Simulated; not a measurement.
# Charge state 0 of V_Ti in TiO2 (Pbcn), part 2 of 2

One charge state (0) of a vacancy in TiO2 (Pbcn), run in a cell of 96 host atoms with 1 Ti taken out.

Plane-wave PAW DFT, r2SCAN; relaxation and single points of a defect supercell.

So far: Set-up; Relaxation, r2SCAN.

## 3. Single point on the relaxed structure

Level of this step: plane-wave PAW DFT, r2SCAN; single point of a neutral defect supercell on the structure relaxed with r2SCAN; PAW set soft_1.

Defect states can disperse in a cell of this size, so the energy is taken again at a 2×2×2 shifted mesh, on the relaxed structure. This run also reports how far each state near the gap is spread.

The sampling is now a 2×2×2 shifted mesh.

q0.point/input.yaml reads:

```yaml
crystal:
  checkpoint: "../q0.relax.run"
  host: checkpoint
basis:
  ecutwfc: 500
  xc_grid: 2
hamiltonian:
  xc: r2scan
  pseudopotentials: { kind: paw, paw: { folder: soft_1 } }
kpoints:
  mp_grid: { grid: [2, 2, 2], shift: [0.5, 0.5, 0.5] }
scf:
  occupations: { method: fermi_dirac, width: 0.01 }
  max_iter: 80
output:
  forces: true
  eigenvalues: true
  charged_corrections:
    epsilon: [8.12, 6.56, 7.66]
    static_epsilon: [96.87, 32.6, 88.34]
    defect_position: [0.5, 0.412091, 0.625]
  eigenstates: { localisation: true }
  populations: true
  band_densities: [{ bands: [v1, v1] }, { bands: [c1, c1] }]
  write_density: true
  write_potential: true
  volumetric_format: npy
  elf: true
checkpoint:
  read: "../q0.relax.run"
  write: "../q0.point.run"
  compress: false
  write_wavefunctions: false
  write_every: 100000
```

Command:

```bash
> dft run input.yaml --threads 32 --pin off --max-ram 56524MiB --backend cuda --events-out ev --progress --plain --runs-dir out --max-vram 78GiB
```

Numbers of over 12 decimals in the logs are rounded to 6 here.

Output:

```text
[...]
crystal.checkpoint: the structure is that of <dir>, a `relax` run, at its step 25: its result, under r2scan at a charge of 0 e; 95 atoms read, 0 with a starting moment; crystal.structure_sha256 for this input is
[...]
Crystal: 95 atoms, lattice volume = 981.528 Å³
Basis set: ecut = 500 eV, 24899 PW (Γ), exchange–correlation on 144×162×144 points (8 copies of the dense FFT grid, shifted against one another)
Bands: 473, of which v1, the nominal top of the filled ones, is band 378 counted from 1 (377 counted from 0)
Symmetry: 1 space group operations
[...]
k-points: 4 of 8 (time reversal used)
[...]
Stability of the state it starts from, as read at its close in the unpolarized treatment: not read negative (Ritz values of 1 − χ₀K, real part plus size of imaginary part, from 1.1 to 1.1, by its mixing steps under no symmetry)
[...]
iter 1 solved again at ethr=5.60e-6 eV; its pass at ethr=3.10e-3 eV (dr2=4.23e-2 eV) is discarded
[...]
SCF iter   6: F=—  HF=-114161.310761 eV  |F-HF|=—  |Δ(HF+E_count)|=   4.45e-5  Δρ=7.20e-5  dr2=6.38e-5  dr2_τ=2.41e-6  ethr=3.08e-8  ⟨swp⟩=2.0  Hψ=2745  notcnv=0
[...]
SCF iter  10: F=—  HF=-114161.317625 eV  |F-HF|=—  |Δ(HF+E_count)|=   1.47e-7  Δρ=6.21e-6  dr2=4.42e-7  dr2_τ=1.29e-8  ethr=2.02e-10  ⟨swp⟩=2.0  Hψ=2501  notcnv=0
SCF iter  11: F=—  HF=-114161.317625 eV  |F-HF|=—  |Δ(HF+E_count)|=   2.88e-8  Δρ=4.24e-6  dr2=2.38e-7  dr2_τ=1.22e-8  ethr=5.85e-11  ⟨swp⟩=2.0  Hψ=2646  notcnv=0
[...]
SCF 1 converged in 12 iterations: F = -114161.317625 eV  dr2 = 3.13e-8
[...]
SCF converged after 12 iterations
[...]
--- Löwdin populations: 95 sites ---
  site symbol       q [e]
     0     Ti     10.5399
     1     Ti     10.5235
  [... 14 atoms left out ...]
    16      O      6.5453
  [... 1 atom left out ...]
    18      O      6.5707
  [... 1 atom left out ...]
    20      O      6.6940
  [... 25 atoms left out ...]
    46      O      6.5676
  [... 6 atoms left out ...]
    53      O      6.5728
  [... 5 atoms left out ...]
    59      O      6.6943
  [... 6 atoms left out ...]
    66      O      6.5471
  [... 7 atoms left out ...]
    74     Ti     10.5221
  [... 11 atoms left out ...]
    86     Ti     10.5223
  [... 5 atoms left out ...]
    92      O      6.5660
  [... 2 atoms left out ...]
  spilling = 0.003195 (of n_electrons = 756.000000)
--- Band densities, each state counted as filled ---
  window                                       electrons  max residual (eV)  cut levels
  bands: [v1, v1]                               2.000000             2.6e-9           0
  bands: [c1, c1]                               2.000000             5.3e-8           0
```

The job ended after 5.5 s (1 × NVIDIA GB200 with 32 threads of Arm Neoverse V2, shared host; peak memory 2.8 GiB).

Under r2SCAN at a 2×2×2 shifted mesh the largest force component on this structure is 0.14 eV/Å, so it isn't at rest in these settings.

States next to the filling edge at the first k-point, on the run's own zero (eigenstates.tsv). The participation number counts the atoms that a state is spread over, of 95; bands count from 0.

| spin | band | energy (eV) | occupation | participation | largest share on | share |
| --- | --- | --- | --- | --- | --- | --- |
| both | 372 | 7.982 | 2.00 | 32.9 | O67 | 0.09 |
| both | 373 | 8.000 | 2.00 | 47.7 | O77 | 0.05 |
| both | 374 | 8.020 | 2.00 | 31.4 | O36 | 0.10 |
| both | 375 | 8.043 | 2.00 | 31.2 | O17 | 0.12 |
| both | 376 | 8.054 | 2.00 | 35.1 | O22 | 0.08 |
| both | 377 | 8.133 | 1.87 | 29.5 | O54 | 0.10 |
| both | 378 | 8.193 | 0.07 | 39.5 | O18 | 0.06 |
| both | 379 | 11.332 | 0.00 | 17.2 | Ti74 | 0.16 |
| both | 380 | 11.389 | 0.00 | 17.1 | Ti26 | 0.18 |
| both | 381 | 11.403 | 0.00 | 19.7 | Ti26 | 0.17 |
| both | 382 | 11.432 | 0.00 | 23.9 | Ti26 | 0.13 |

Under r2SCAN at the first k-point of a 2×2×2 shifted mesh, the highest filled state is spread over 30 of 95 atoms, and the lowest empty one, 0.06 eV above it, is spread over 39 of 95 atoms.

Valence electrons by atom (Löwdin), nearest atoms first, with the excess over far atoms of the same element, which can also hold differences between inequivalent host sites (the log counts sites from 0):

| atom | distance from the centre (Å) | electrons | excess |
| --- | --- | --- | --- |
| O67 | 2.02 | 6.547 | -0.149 |
| O17 | 2.02 | 6.545 | -0.151 |
| O93 | 2.18 | 6.566 | -0.130 |
| O47 | 2.19 | 6.568 | -0.129 |
| O54 | 2.35 | 6.573 | -0.124 |
| O19 | 2.36 | 6.571 | -0.126 |
| Ti87 | 2.91 | 10.522 | 0.008 |
| Ti75 | 2.91 | 10.522 | 0.008 |

From the caveats of place-levels on the r2SCAN run of this state at a 2×2×2 shifted mesh, each cut to its opening words:

- charge 0: its alignment with the host at atomic sites is doubtful: the mean over the far sites moves by +0.0542 eV from their farther parts to their nearer, more than [...]
- charge 0: its displacements don't fall off away from the defect: farther atoms stand 0.098 Å off the host's places

## 4. Results

```json
{
  "charge": "0",
  "total moment": "none, the run has no spin polarisation",
  "energy gained in the first finished relaxation of this state as set up": "4.43 eV, from the randomly displaced start",
  "largest displacement from the ideal sites": "0.64 Å",
  "atoms nearest to the centre": "O 2.02, O 2.02, O 2.18, O 2.19, O 2.35, O 2.36 Å",
  "highest filled state at the first k-point": "spread over 30 of 95 atoms",
  "lowest empty state at the first k-point": "0.06 eV above it, spread over 39 of 95 atoms"
}
```

In words: At charge 0 the cell relaxes by 4.43 eV from its start (a figure that depends in part on that start) in its first finished relaxation; after the last one (r2SCAN) atoms stand up to 0.64 Å from the ideal sites; at the first k-point the highest filled state is spread over 30 of 95 atoms and the lowest empty one lies 0.06 eV above it. place-levels (r2SCAN) holds charge 0 at 0 μB (lowest) and 2 μB (0.10 eV over the lowest), and puts (0/−1) at 0.27 eV (no change of the lowest state) above the valence top, with a gap of 3.05 eV. The energy fell by 4.425 eV from the randomly displaced start; against the sites as typed, O35 ends farthest off, by 0.64 Å, once the mean shift is taken out. Keep in mind: r2SCAN makes the gap too small and tends to spread out bound carriers; force components of up to 0.14 eV/Å remain in a run at the final settings.

[Logs are printed without paths, hosts, clocks, repeated set-up lines and the standing remarks that a program may print on its own settings, such as how far it seeks lower states.]

[Hosts, paths, dates, database ids (printed as entryN), source tags and the programs' standing remarks are cut or masked in the printed files.]

[A defect's name tells the site on which it was built; relaxed atoms can leave that site.]

[For some hosts the program warned that the k-mesh of the response run may be too coarse for force constants and the static dielectric constant; such warnings are not shown here.]
